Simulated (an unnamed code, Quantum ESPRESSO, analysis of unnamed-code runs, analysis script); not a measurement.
# Where V_N (site 1) puts its levels in Be3N2 (P6_3/mmc) (Quantum ESPRESSO)

At which Fermi levels does V_N (site 1) in Be3N2 (P6_3/mmc) change its charge? Model: a cell of 120 host atoms with 1 N taken out.

Calculated with Quantum ESPRESSO 7.5; Quantum ESPRESSO plane-wave DFT, PBEsol, GBRV 1.5 PBEsol potentials.

### 1. Starting point

The cell holds 119 atoms: 72 Be and 47 N. Its edges and angles: a = 9.834 Å, b = 9.834 Å, c = 9.713 Å, α = 90.0°, β = 90.0°, γ = 120.0°. It derives from Be3N2 (space group P6_3/mmc). Nearest the centre at fractional (0.500, 0.500, 0.500): Be94 at 1.81 Å, Be70 at 1.81 Å, Be95 at 1.81 Å, Be42 at 1.81 Å, Be6 at 1.81 Å, Be101 at 1.81 Å, Be103 at 2.43 Å, Be106 at 2.43 Å.

The host's dielectric constants go in as inputs: (4.54, 4.54, 5.47) along x, y and z for the electrons alone, (11.73, 11.73, 35.52) along x, y and z with the ions, from a response run on this crystal (DFPT, PBEsol, ph.x of Quantum ESPRESSO) at that run's own cell.

The cell's shortest repeat is 9.7 Å.

### 2. Quantum ESPRESSO: the charge states

Each charge needs its own total energy at its own relaxed structure. Quantum ESPRESSO starts from the structures that the unnamed code relaxed in the same cell. A uniform background keeps charged cells neutral.

Method: Quantum ESPRESSO plane-wave DFT, PBEsol, GBRV 1.5 PBEsol potentials. One state in full; the table below says how the others differ.

File pw.in:

```
&CONTROL
  calculation = 'relax'
  prefix = 'pwscf'
  outdir = './tmp'
  pseudo_dir = './pseudo'
  tprnfor = .true.
  disk_io = 'low'
  nstep = 70
  forc_conv_thr = 0.00078
  etot_conv_thr = 0.0001
/
&SYSTEM
  ibrav = 0
  nat = 119
  ntyp = 2
  ecutwfc = 40
  ecutrho = 324
  nbnd = 265
  occupations = 'fixed'
  tot_charge = 1
  nosym = .true.
/
&ELECTRONS
  conv_thr = 1d-07
  electron_maxstep = 100
  mixing_beta = 0.5
/
&IONS
  ion_dynamics = 'bfgs'
/
ATOMIC_SPECIES
Be     9.0122 be_pbesol_v1.4.uspp.F.UPF
N     14.0070 n_pbesol_v1.2.uspp.F.UPF
CELL_PARAMETERS angstrom
   8.5162338972    4.9168499798    0.0000000000
  -8.5162338972    4.9168499798    0.0000000000
   0.0000000000    0.0000000000    9.7126053568
ATOMIC_POSITIONS crystal
Be    -0.0002097186    0.3330258983    0.0776999682
Be     0.1669269622    0.1667387163    0.0768810582
[... 3 atom lines left out ...]
Be     0.3202274048    0.3200356735    0.5798708950
[... 35 atom lines left out ...]
Be     0.3202935448    0.4998647886    0.4198994545
[... 11 atom lines left out ...]
N      0.3339302975    0.6658146789    0.4998510614
[... 15 atom lines left out ...]
Be     0.5000664541    0.3201272836    0.4199007459
[... 12 atom lines left out ...]
N      0.6659974268    0.3337576468    0.4998750178
[... 10 atom lines left out ...]
Be     0.4998508154    0.6794143165    0.5798026421
Be     0.6796061402    0.4997057940    0.5798036576
[... 5 atom lines left out ...]
Be     0.6797390673    0.6795832319    0.4198286073
[... 1 atom line left out ...]
Be     0.4999607709    0.4997815007    0.2574807500
[... 2 atom lines left out ...]
Be     0.4999735563    0.4997941666    0.7422705204
[... 5 atom lines left out ...]
N      0.6660482527    0.8320292839    0.5000468526
N      0.8322011955    0.6658797833    0.5000202335
[... 5 atom lines left out ...]
N      0.8337132827    0.8335360842    0.7512456748
K_POINTS crystal
1
0.25 0.25 0.25 1.0
```

File pp_potential.in:

```
&INPUTPP
  prefix = 'pwscf'
  outdir = './tmp'
  filplot = 'potential.dat'
  plot_num = 11
/
&PLOT
  nfile = 1
  filepp(1) = 'potential.dat'
  iflag = 3
  output_format = 6
  fileout = 'potential.cube'
/
```

Started as:

```bash
OMP_NUM_THREADS=1 mpirun -n 4 pw.x -in pw.in > pw.out
OMP_NUM_THREADS=1 mpirun -n 4 pp.x -in pp_potential.in > pp_potential.out
```

The log of the run:

```text
[shortened: banners, details of potentials and solvers, and blank lines are left out]
     one sub-group per band group will be used
     scalapack distributed-memory algorithm (size of sub-group:  2*  2 procs)
     bravais-lattice index     =            0
     lattice parameter (alat)  =      18.5830  a.u.
     unit-cell volume          =    5489.0461 (a.u.)^3
     number of atoms/cell      =          119
     number of atomic types    =            2
     number of electrons       =       522.00
     number of Kohn-Sham states=          265
     kinetic-energy cutoff     =      40.0000  Ry
     charge density cutoff     =     324.0000  Ry
     scf convergence threshold =      1.0E-07
     mixing beta               =       0.5000
     number of iterations used =            8  plain     mixing
     energy convergence thresh.=      1.0E-04
     force convergence thresh. =      7.8E-04
     Exchange-correlation= SLA  PW   PSX  PSC
                           (   1   4  10   8   0   0   0)
     nstep                     =           70
     crystal axes: (cart. coord. in units of alat)
               a(1) = (   0.866025   0.500000   0.000000 )
               a(2) = (  -0.866025   0.500000   0.000000 )
               a(3) = (   0.000000   0.000000   0.987686 )
     PseudoPot. # 1 for Be read from file:
     be_pbesol_v1.4.uspp.F.UPF
     Pseudo is Ultrasoft, Zval =  4.0
[...]
PseudoPot. # 2 for N  read from file:
     n_pbesol_v1.2.uspp.F.UPF
     Pseudo is Ultrasoft + core correction, Zval =  5.0
     atomic species   valence    mass     pseudopotential
     Be                4.00     9.01220     Be( 1.00)
     N                 5.00    14.00700     N ( 1.00)
     No symmetry found
     site n.     atom                  positions (alat units)
         1        Be     tau(   1) = (  -0.2885905   0.1664081   0.0767432  )
[...]
number of k points=     1
                       cart. coord. in units 2pi/alat
        k(    1) = (   0.0000000   0.5000000   0.2531169), wk =   2.0000000
     Dense  grid:   540513 G-vectors     FFT dimensions: ( 108, 108, 108)
     Smooth grid:   187693 G-vectors     FFT dimensions: (  75,  75,  75)
     starting charge     522.9880, renormalised to     522.0000
     Self-consistent Calculation
     iteration #  1     ecut=    40.00 Ry     beta= 0.50
     total energy              =   -2972.52344797 Ry
     estimated scf accuracy    <      18.37666507 Ry
     iteration #  2     ecut=    40.00 Ry     beta= 0.50
[...]
total energy              =   -2977.79029622 Ry
     estimated scf accuracy    <       0.00000065 Ry
     iteration # 12     ecut=    40.00 Ry     beta= 0.50
[...]
k = 0.0000 0.5000 0.2531 ( 23448 PWs)   bands (ev):
   -89.3563 -89.3562 -89.3382 -89.3381 -89.3358 -89.3357 -89.3261 -89.3250
[...]
highest occupied, lowest unoccupied level (ev):     8.5675   11.9663
!    total energy              =   -2977.79029640 Ry
     estimated scf accuracy    <       0.00000006 Ry
[...]
convergence has been achieved in  12 iterations
     Forces acting on atoms (cartesian axes, Ry/au):
     atom    1 type  1   force =     0.00003363   -0.00000032   -0.00026641
[...]
Total force =     0.003445     Total SCF correction =     0.000504
[...]
bfgs converged in   1 scf cycles and   0 bfgs steps
[...]
End of BFGS Geometry Optimization
     Final energy             =   -2977.7902964011 Ry
[...]
ATOMIC_POSITIONS (crystal)
Be              -0.0002097186        0.3330258983        0.0776999682
[...]
JOB DONE.
```

Run time: 1.9 min. Hardware: 4 MPI ranks of Intel Xeon Platinum 8559C (Emerald Rapids), shared host; peak memory 2.2 GiB.

The runs, on 4 MPI ranks of Intel Xeon Platinum 8559C (Emerald Rapids), shared host:

```
charge  moment held (μB)                k-points   occupations    outcome  force calls  largest force component (eV/Å)     time
    +1           no spin  one point at (¼, ¼, ¼)         fixed  converged            1                           0.018  1.9 min
    +3           no spin  one point at (¼, ¼, ¼)  0.01 eV wide  converged            1                           0.019  1.8 min
    +2                 1  one point at (¼, ¼, ¼)         fixed  converged            2                           0.010  4.9 min
     0                 1  one point at (¼, ¼, ¼)         fixed  converged            2                           0.016  5.2 min
```

### 3. Corrections and levels

A charged cell interacts with its periodic copies and the background. The energy of a point charge, screened by the host's static dielectric constant, removes the leading part. The potential at far atoms (Gaussian weight of 0.7 Å), less the host's and less the model's, gives a shift, which enters times the charge.

The host is the defect-free supercell at the same k-points; band edges come from the unit cell, dense mesh. Chemical potentials: Be (hcp) and N (N2 molecule), in the same program.

Quantum ESPRESSO, by state, in eV:

```
charge  moment (μB)  energy over the host, electrons at the valence top  point-charge term  shift at far sites  its spread  correction
    +1            0                                             276.084              0.119              -0.155       0.019      -0.036
    +3            0                                             274.623              1.072              -0.264       0.055       0.280
    +2            1                                             275.505              0.476              -0.206       0.035       0.065
     0            1                                             279.347              0.000              -0.123       0.017       0.000
```

Potentials at atomic sites for charge +1, some of the atoms:

```csv
atom,"distance from the model charge, at the starting site (Å)",potential less the host's (eV),point-charge model (eV)
Be94,1.928,0.254,-0.151
N54,2.826,-0.200,-0.016
N30,2.919,-0.152,-0.106
Be102,3.393,-0.095,0.017
Be17,3.759,-0.130,0.001
N114,4.090,-0.118,0.024
Be92,4.403,-0.100,-0.058
Be5,4.414,-0.066,0.055
N22,4.916,-0.108,0.056
N28,4.972,-0.096,0.057
Be67,5.255,-0.123,0.030
Be73,5.494,-0.087,0.059
N53,5.670,-0.099,0.068
Be63,5.970,-0.119,0.059
Be75,6.181,-0.077,0.069
```

Levels between the charges obtained, the lowest state of each, in eV from the valence top:

| level | corrected | uncorrected |
| --- | --- | --- |
| (+3/+2) | 0.667 | 0.882 |
| (+2/+1) | 0.478 | 0.578 |
| (+1/0) | 3.300 | 3.264 |

Limit set by the element alone; other compounds of these elements are not counted. Chemical potentials from the elements' reference states: Be 0.00 eV, N -2.88 eV. Formation energy by charge state (Be-rich; gap 3.24 eV):

```csv
charge,at valence top (eV),at conduction bottom (eV),correction included (eV)
+3,-1.28,8.45,0.28
+2,-0.61,5.87,0.06
+1,-0.13,3.11,-0.04
0,3.17,3.17,0.00
```

Fermi level (eV), lowest formation energy (eV) and a bar from the least value:
```
     0.00      -1.28 
     0.29      -0.40 ######
     0.59       0.45 ############
     0.88       0.75 ##############
     1.18       1.04 ################
     1.47       1.34 ##################
     1.77       1.64 ####################
     2.06       1.93 ######################
     2.36       2.22 ########################
     2.65       2.52 ##########################
     2.95       2.81 ############################
     3.24       3.11 ##############################
```

Limit set by the element alone; other compounds of these elements are not counted. Chemical potentials from the elements' reference states: N 0.00 eV, Be -1.92 eV. Formation energy by charge state (N-rich; gap 3.24 eV):

| charge | at valence top (eV) | at conduction bottom (eV) | correction included (eV) |
| --- | --- | --- | --- |
| +3 | 1.60 | 11.33 | 0.28 |
| +2 | 2.27 | 8.75 | 0.06 |
| +1 | 2.75 | 5.99 | -0.04 |
| 0 | 6.05 | 6.05 | 0.00 |

Fermi level (eV), lowest formation energy (eV) and a bar from the least value:
```
     0.00       1.60 
     0.29       2.49 ######
     0.59       3.34 ############
     0.88       3.63 ##############
     1.18       3.92 ################
     1.47       4.22 ##################
     1.77       4.52 ####################
     2.06       4.81 ######################
     2.36       5.11 ########################
     2.65       5.40 ##########################
     2.95       5.69 ############################
     3.24       5.99 ##############################
```

### 4. Results

| Item | Value |
| --- | --- |
| gap of the host | 3.24 eV |
| level (plus 3/plus 1) | 0.57 eV above the valence top |
| formation energy at charge plus 3, Fermi level at the valence top, the exchanged atoms from their elements | 1.60 eV |
| formation energy at charge plus 2, Fermi level at the valence top, the exchanged atoms from their elements | 2.27 eV |
| formation energy at charge plus 1, Fermi level at the valence top, the exchanged atoms from their elements | 2.75 eV |

What this shows: With Quantum ESPRESSO, V_N (site 1) has (+3/+1) at 0.57 eV above the valence top, in a gap of 3.24 eV (charges 0 to +3 were run). The largest correction, 0.280 eV at charge +3, is 1.072 eV from the point charge and -0.792 eV from the shift. Of the steps between neighbouring charges, (+1/0) (3.30 eV) lies outside the gap. Where such a step puts a carrier into a host band, it costs more at these k-points than at the band edge (no band-filling term is applied), and its value means little; where the carrier stays bound, the too small gap or a large relaxation puts the step outside. The step into charge +2 lies higher than the step out of it, so by these energies that charge is never the lowest (negative-U order). The potential shift scatters over the far sites; times the charge that is up to 0.16 eV, a measure of how far the corrections hold. Under Be-rich conditions the lowest formation energy of the charges run is negative for Fermi levels from 0.00 to 0.43 eV. The elemental reference is the N2 molecule, taken at 0 K, with no correction of the binding and no zero-point energy. What this leaves open: one k-point off the zone centre stands for the whole zone; the host was not tested for a distortion of lower energy; PBEsol makes the gap too small and tends to spread out bound carriers.

[Logs are printed without paths, hosts, clocks, repeated set-up lines and the standing remarks that a program may print on its own settings, such as how far it seeks lower states.]

[Hosts, paths, dates, database ids (printed as entryN), source tags and the programs' standing remarks are cut or masked in the printed files.]

[Where a table of states has a column of steps, it counts the stored structures, which are thinned; the runs took as many ionic steps or more.]

[For some hosts the program warned that the k-mesh of the response run may be too coarse for force constants and the static dielectric constant; such warnings are not shown here.]
